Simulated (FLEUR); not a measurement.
# Collinear magnetic orders of PrTl with FLEUR, part 2 of 3

Wanted: the moments of PrTl and the energy of each order that was tried.

FLEUR MaX-R8.1; PBE with U = 6.7 eV, J = 0.7 eV on Pr f; all-electron FLAPW, Dirac cores, scalar-relativistic bands.

So far. Step 2 (Order 1, typed as ferro +): After 32 cycles the largest moment stands at 2.03 μB.

### Step 3. Run 2 (antiferro q=(0,0,1/2) +-)

An opposed order shows whether neighbours prefer unlike signs.

This order needs a doubled cell of 4 atoms. The mesh is halved along the doubled vector, so that both cells sample the same points. The k list default-1 (kpts.xml, not shown) is a Γ-centred 6×6×3 mesh.

inp.xml reads:

```
<?xml version="1.0" encoding="UTF-8" standalone="no"?>
<fleurInput fleurInputVersion="0.39">
   <comment>
      PrTl
   </comment>
   <calculationSetup>
      <cutoffs Kmax="3.6" Gmax="10.8" GmaxXC="10.8" numbands="0"/>
      <scfLoop itmax="130" minDistance="0.0001" maxIterBroyd="15" imix="Anderson" alpha="0.05" precondParam="0.0" spinf="2.0" sdNocoIR="T"/>
      <coreElectrons ctail="T" frcor="F" kcrel="0" coretail_lmax="0"/>
      <xcFunctional name="pbe" relativisticCorrections="F"/>
      <magnetism jspins="2"/>
      <soc l_soc="F" theta="0.0" phi="0.0" spav="F"/>
      <expertModes spex="0" secvar="F"/>
      <geometryOptimization l_f="F" forcealpha="1.0" forcemix="BFGS" epsdisp="0.00001" epsforce="0.00001"/>
      <ldaU l_linMix="F" mixParam="0.05" spinf="1.0"/>
   </calculationSetup>
   <cell>
      <bzIntegration valenceElectrons="52.0" mode="hist" fermiSmearingEnergy="0.00183747">
         <kPointListSelection listName="default-1"/>
         <xi:include xmlns:xi="http://www.w3.org/2001/XInclude" href="kpts.xml"> </xi:include>
      </bzIntegration>
      <xi:include xmlns:xi="http://www.w3.org/2001/XInclude" href="sym.xml"> </xi:include>
      <bulkLattice scale="1.0">
         <bravaisMatrix>
            <row-1>    7.3994694391031723     0.0000000000000000     0.0000000000000000</row-1>
            <row-2>    0.0000000000000000     7.3994694391031723     0.0000000000000000</row-2>
            <row-3>    0.0000000000000000     0.0000000000000000    14.7989388782063447</row-3>
         </bravaisMatrix>
      </bulkLattice>
   </cell>
   <atomSpecies>
      <species name="Praseodymi2.000" element="Pr" atomicNumber="59">
         <mtSphere radius="2.8" gridPoints="925" logIncrement="0.014"/>
         <atomicCutoffs lmax="10" lnonsphr="8"/>
         <electronConfig flipSpins="F">
            <coreConfig>(1s1/2) (2s1/2) (2p1/2) (2p3/2) (3s1/2) (3p1/2) (3p3/2) (4s1/2) (3d3/2) (3d5/2) (4p1/2) (4p3/2) (4d3/2) (4d5/2)</coreConfig>
            <valenceConfig>(5s1/2) (5p1/2) (5p3/2) (6s1/2) (4f5/2) (4f7/2)</valenceConfig>
            <stateOccupation state="(4f5/2)" spinUp="0.7857142857143" spinDown="0.5"/>
            <stateOccupation state="(4f7/2)" spinUp="1.7142857142857" spinDown="0.0"/>
         </electronConfig>
         <energyParameters s="6" p="6" d="5" f="4"/>
         <ldaU l="3" U="6.7" J="0.7" l_amf="F"/>
         <lo type="SCLO" l="0" n="5" eDeriv="0"/>
         <lo type="SCLO" l="1" n="5" eDeriv="0"/>
      </species>
      <species name="Praseodymi-2.000" element="Pr" atomicNumber="59">
         <mtSphere radius="2.8" gridPoints="925" logIncrement="0.014"/>
         <atomicCutoffs lmax="10" lnonsphr="8"/>
         <electronConfig flipSpins="F">
            <coreConfig>(1s1/2) (2s1/2) (2p1/2) (2p3/2) (3s1/2) (3p1/2) (3p3/2) (4s1/2) (3d3/2) (3d5/2) (4p1/2) (4p3/2) (4d3/2) (4d5/2)</coreConfig>
            <valenceConfig>(5s1/2) (5p1/2) (5p3/2) (6s1/2) (4f5/2) (4f7/2)</valenceConfig>
            <stateOccupation state="(4f5/2)" spinUp="0.5" spinDown="0.7857142857143"/>
            <stateOccupation state="(4f7/2)" spinUp="0.0" spinDown="1.7142857142857"/>
         </electronConfig>
         <energyParameters s="6" p="6" d="5" f="4"/>
         <ldaU l="3" U="6.7" J="0.7" l_amf="F"/>
         <lo type="SCLO" l="0" n="5" eDeriv="0"/>
         <lo type="SCLO" l="1" n="5" eDeriv="0"/>
      </species>
      <species name="Thallium (Tl)" element="Tl" atomicNumber="81">
         <mtSphere radius="2.8" gridPoints="925" logIncrement="0.015"/>
         <atomicCutoffs lmax="10" lnonsphr="8"/>
         <electronConfig flipSpins="F">
            <coreConfig>(1s1/2) (2s1/2) (2p1/2) (2p3/2) (3s1/2) (3p1/2) (3p3/2) (4s1/2) (3d3/2) (3d5/2) (4p1/2) (4p3/2) (5s1/2) (4d3/2) (4d5/2) (4f5/2) (4f7/2) (5p1/2) (5p3/2)</coreConfig>
            <valenceConfig>(6s1/2) (5d3/2) (5d5/2) (6p1/2) (6p3/2)</valenceConfig>
            <stateOccupation state="(6p1/2)" spinUp="0.166667" spinDown="0.166667"/>
            <stateOccupation state="(6p3/2)" spinUp="0.333333" spinDown="0.333333"/>
         </electronConfig>
         <energyParameters s="6" p="6" d="6" f="5"/>
         <lo type="SCLO" l="2" n="5" eDeriv="0"/>
      </species>
   </atomSpecies>
   <atomGroups>
      <atomGroup species="Praseodymi2.000">
         <relPos label="                   1">.0000000000 .0000000000 .0000000000</relPos>
         <force calculate="T" relaxXYZ="TTT"/>
      </atomGroup>
      <atomGroup species="Praseodymi-2.000">
         <relPos label="                   2">.0000000000 .0000000000 1.000/2.000</relPos>
         <force calculate="T" relaxXYZ="TTT"/>
      </atomGroup>
      <atomGroup species="Thallium (Tl)">
         <relPos label="                   3">1.000/2.000 1.000/2.000 1.000/4.000</relPos>
         <relPos label="                   4">1.000/2.000 1.000/2.000 -1.000/4.000</relPos>
         <force calculate="T" relaxXYZ="TTT"/>
      </atomGroup>
   </atomGroups>
   <output dos="F" band="F" slice="F">
      <bandDOS minEnergy="-.5*Htr" maxEnergy="0.5*Htr" sigma="0.015" storeEVData="T"/>
      <plotting iplot="0" polar="F">
         <plot TwoD="T" vec1="  1.0  0.0  0.0" vec2="  0.0  1.0  0.0" vec3="  0.0  0.0  1.0" zero="  0.0  0.0  0.0" file="plot"/>
      </plotting>
      <moessbauerParams electricFieldGradient="F" isomerShift="F" coreHyperfine="F" valenceHyperfine="F"/>
   </output>
</fleurInput>
```

crystal.txt reads:

```
PrTl
&input film=F cartesian=F /
3.91563060000  0.00000000000  0.00000000000
0.00000000000  3.91563060000  0.00000000000
0.00000000000  0.00000000000  7.83126120000
1.8897261246
1.0 1.0 1.0

4
59 0.00000000000  0.00000000000  0.00000000000 : 2.000
59 0.00000000000  0.00000000000  0.50000000000 : -2.000
81 0.50000000000  0.50000000000  0.25000000000
81 0.50000000000  0.50000000000  0.75000000000

&kpt div1=6 div2=6 div3=3 gamma=T /
```

The run is started by

```
$ OMP_NUM_THREADS=1 inpgen -f crystal.txt > inpgen.log  # inp.xml is then edited as shown
$ OMP_NUM_THREADS=1 mpirun -n 4 fleur_MPI > fleur.log
```

The log of the run:

```text
[banner, memory and clock lines left out]
Welcome to FLEUR        (www.flapw.de)
      MaX-Release 8.1          (www.max-centre.eu)

 ========== k-point set info ==========
 Selected k-point list: default-1
 k-point list type: mesh
 6 x 6 x 3
 Number of k points: 20

 ------------Calculation Setup---------------------------
 Number of PE/node        :            4
 Number of OMP-threads    :            1
 k-points in parallel     :            4
 pe's per k-point         :            1
 No of k-point loops      :            5
 Eigenvalue solver        :       lapack
 Number of basis functions:          690
 Approximate size of matrices (H+S) per k-point:         0.007 GB
 Iteration:     1   Distance:      29.38391179 me/bohr^3
 Iteration:     2   Distance:      22.76456396 me/bohr^3
 Iteration:     3   Distance:      21.35693737 me/bohr^3
 Iteration:     4   Distance:      17.57425248 me/bohr^3
 Iteration:     5   Distance:      36.14712048 me/bohr^3
 Iteration:     6   Distance:      38.03088561 me/bohr^3
 Invalid elements in DFT+U matrix after mixing:
 Reset of history
 Iteration:     7   Distance:      39.38328584 me/bohr^3
 Iteration:     8   Distance:      28.73113594 me/bohr^3
 Iteration:     9   Distance:      23.91114636 me/bohr^3
 Iteration:    10   Distance:      12.18119737 me/bohr^3
[... 12 iterations left out ...]
 Iteration:    23   Distance:       0.02664872 me/bohr^3
 Iteration:    24   Distance:       0.03506534 me/bohr^3
 Iteration:    25   Distance:       0.00487232 me/bohr^3
 Iteration:    26   Distance:       0.00336292 me/bohr^3
 Iteration:    27   Distance:       0.00069848 me/bohr^3
 Iteration:    28   Distance:       0.00026409 me/bohr^3
 Iteration:    29   Distance:       0.00025426 me/bohr^3
 Iteration:    30   Distance:       0.00022713 me/bohr^3
 Iteration:    31   Distance:       0.00010978 me/bohr^3
 Iteration:    32   Distance:       0.00006257 me/bohr^3

 ********************************************************************
 Run finished successfully
 Stop message:
   all done
 ********************************************************************

--- out.xml (last complete iteration) ---
<iteration numberForCurrentRun="   32" overallNumber="   32">
         [... left out ...]
         <bandgap value="0.0015447629" units="eV"/>
         <sumValenceSingleParticleEnergies value="-6.4475873620" units="Htr"/>
         <FermiEnergy value="0.3317351114" units="Htr"/>
         <valenceDensity>
            <mtCharges spin="1">
               <mtCharge atomType="1" total="6.4162249" s="1.0457409" p="2.8869941" d="0.4954151" f="1.9871033"/>
               <mtCharge atomType="2" total="4.2808470" s="1.0391037" p="2.8730429" d="0.3465528" f="0.0212157"/>
               <mtCharge atomType="3" total="5.8864287" s="0.6116792" p="0.4028159" d="4.8664332" f="0.0043586"/>
            </mtCharges>
            <mtCharges spin="2">
               <mtCharge atomType="1" total="4.2808470" s="1.0391037" p="2.8730429" d="0.3465528" f="0.0212157"/>
               <mtCharge atomType="2" total="6.4162249" s="1.0457409" p="2.8869941" d="0.4954151" f="1.9871033"/>
               <mtCharge atomType="3" total="5.8864287" s="0.6116792" p="0.4028159" d="4.8664332" f="0.0043586"/>
            </mtCharges>
            <spinDependentCharge spin="1" total="26.0000000" interstitial="3.5300708" mtSpheres="22.4699292"/>
            <spinDependentCharge spin="2" total="26.0000000" interstitial="3.5300708" mtSpheres="22.4699292"/>
            <totalCharge value="52.0000000000"/>
         </valenceDensity>
         [... left out ...]
         <magneticMomentsInMTSpheres units="muBohr">
            <globalMagMoment atomType="1" vec="0.00000   0.00000   2.13538"/>
            <localMagMoment atomType="1" vec="0.00000   0.00000   2.13538"/>
            <globalMagMoment atomType="2" vec="0.00000   0.00000  -2.13538"/>
            <localMagMoment atomType="2" vec="0.00000   0.00000  -2.13538"/>
            <globalMagMoment atomType="3" vec="0.00000   0.00000   0.00000"/>
            <localMagMoment atomType="3" vec="0.00000   0.00000   0.00000"/>
         </magneticMomentsInMTSpheres>
         [... left out ...]
         <totalEnergy value="   -59063.3646179286" units="Htr">
            <sumOfEigenvalues value="   -36440.2823478834">
               <coreElectrons value="-36433.8347605215"/>
               <valenceElectrons value="-6.4475873620"/>
            </sumOfEigenvalues>
            <densityCoulombPotentialIntegral value="-101798.2254365737"/>
            <densityEffectivePotentialIntegral value="-103364.3243170402"/>
            <chargeDenXCDenIntegral value="-1197.4094968229"/>
            <FockExchangeEnergyValence value="0.0000000000"/>
            <FockExchangeEnergyCore value="0.0000000000"/>
         [... left out ...]
            <dftUCorrection value="-0.4025016885"/>
            <tkbTimesEntropy value="0.0009388039"/>
            <freeEnergy value="-59063.3655567325"/>
            <extrapolationTo0K value="-59063.3650873306"/>
         </totalEnergy>
         [... left out ...]
         <ldaUDensityMatrixConvergence>
            <distance spin="1" distance="0.000001"/>
            <distance spin="2" distance="0.000001"/>
         </ldaUDensityMatrixConvergence>
         <densityConvergence units="me/bohr^3">
            <chargeDensity spin="1" distance="0.0000347493"/>
            <chargeDensity spin="2" distance="0.0000347644"/>
            <overallChargeDensity distance="0.0000302941"/>
            <spinDensity distance="0.0000625653"/>
         </densityConvergence>
      </iteration>
```

Wall time 75 s (4 MPI ranks of Arm Neoverse V2, shared host); peak memory 0.36 GiB; 5 min of CPU time.

Spin moment in the muffin-tin sphere by atom:

| atom | spin moment in the muffin-tin sphere (μB) |
| --- | --- |
| Pr1 | 2.14 |
| Pr2 | -2.14 |
| Tl3 | 0.00 |
| Tl4 | 0.00 |

This step gave:

```
free energy                                                       : -1607196.0532 eV
program's band gap on this mesh (in a metal only a level spacing) : 0.001545 eV
magnetization                                                     : 0 μB
final state                                                       : antiferromagnetic
```

It lies 1746 meV a seeded atom under the first start (under a U so large a difference can come mostly from another filling of the orbitals), and its largest moment is 2.14 μB against 2.03 μB.

### Step 4. Order 3, typed as antiferro q=(1/2,1/2,1/2) +-

An opposed order shows whether neighbours prefer unlike signs.

The cell is doubled to 4 atoms to hold this order. The mesh is halved along the doubled vector, so that both cells sample the same points. The k list default-1 (kpts.xml, not shown) is a Γ-centred 3×6×6 mesh.

Edit inp.xml of step 3 so:

```diff
@@ -24,5 +24,5 @@
          <bravaisMatrix>
-            <row-1>    7.3994694391031723     0.0000000000000000     0.0000000000000000</row-1>
-            <row-2>    0.0000000000000000     7.3994694391031723     0.0000000000000000</row-2>
-            <row-3>    0.0000000000000000     0.0000000000000000    14.7989388782063447</row-3>
+            <row-1>   14.7989388782063447     0.0000000000000000     0.0000000000000000</row-1>
+            <row-2>    7.3994694391031723     7.3994694391031723     0.0000000000000000</row-2>
+            <row-3>    7.3994694391031723     0.0000000000000000     7.3994694391031723</row-3>
          </bravaisMatrix>
@@ -78,3 +78,3 @@
       <atomGroup species="Praseodymi-2.000">
-         <relPos label="                   2">.0000000000 .0000000000 1.000/2.000</relPos>
+         <relPos label="                   2">1.000/2.000 .0000000000 .0000000000</relPos>
          <force calculate="T" relaxXYZ="TTT"/>
@@ -82,4 +82,4 @@
       <atomGroup species="Thallium (Tl)">
-         <relPos label="                   3">1.000/2.000 1.000/2.000 1.000/4.000</relPos>
-         <relPos label="                   4">1.000/2.000 1.000/2.000 -1.000/4.000</relPos>
+         <relPos label="                   3">-1.000/4.000 1.000/2.000 1.000/2.000</relPos>
+         <relPos label="                   4">1.000/4.000 1.000/2.000 1.000/2.000</relPos>
          <force calculate="T" relaxXYZ="TTT"/>
```

crystal.txt reads:

```
PrTl
&input film=F cartesian=F /
7.83126120000  0.00000000000  0.00000000000
3.91563060000  3.91563060000  0.00000000000
3.91563060000  0.00000000000  3.91563060000
1.8897261246
1.0 1.0 1.0

4
59 0.00000000000  0.00000000000  0.00000000000 : 2.000
59 0.50000000000  0.00000000000  0.00000000000 : -2.000
81 0.75000000000  0.50000000000  0.50000000000
81 0.25000000000  0.50000000000  0.50000000000

&kpt div1=3 div2=6 div3=6 gamma=T /
```

The log of the run:

```text
[banner, memory and clock lines left out]
Welcome to FLEUR        (www.flapw.de)
      MaX-Release 8.1          (www.max-centre.eu)

 ========== k-point set info ==========
 Selected k-point list: default-1
 k-point list type: mesh
 3 x 6 x 6
 Number of k points: 20

 [... set-up left out ...]
 Iteration:     1   Distance:      28.48129411 me/bohr^3
 Iteration:     2   Distance:      19.96032245 me/bohr^3
 Iteration:     3   Distance:      17.65740646 me/bohr^3
 Iteration:     4   Distance:      12.61156391 me/bohr^3
 Iteration:     5   Distance:      63.25640365 me/bohr^3
[...]
[... left out ...]
            <freeEnergy value="-59063.3114729004"/>
            <extrapolationTo0K value="-59063.3104062808"/>
         </totalEnergy>
         [... left out ...]
         <ldaUDensityMatrixConvergence>
            <distance spin="1" distance="1.626315"/>
            <distance spin="2" distance="0.841909"/>
         </ldaUDensityMatrixConvergence>
         <densityConvergence units="me/bohr^3">
            <chargeDensity spin="1" distance="13.1284170969"/>
            <chargeDensity spin="2" distance="3.6225340420"/>
            <overallChargeDensity distance="13.6924495522"/>
            <spinDensity distance="13.5452206321"/>
         </densityConvergence>
      </iteration>
```

Run time: 5.7 min. Hardware: 4 MPI ranks; peak memory 0.37 GiB.

The run stopped without converging, so none of its numbers is a property of the system.

After 130 cycles the density distance stands at 14 me/bohr³, far over its least value of 0.98: the cycles have run away.

[end of part 2 of 3]

[Logs and program files are shortened in this print: banners, set-up blocks, solver, clock and traceback lines can be left out without a mark of their own.]

[Logs are printed without paths, hosts, clocks, repeated set-up lines and the standing remarks that a program may print on its own settings, such as how far it seeks lower states.]

[Hosts, paths, dates, database ids (printed as entryN), source tags and the programs' standing remarks are cut or masked in the printed files.]

[Where a cell is said to come from a database of computed structures, the database is the Materials Project.]
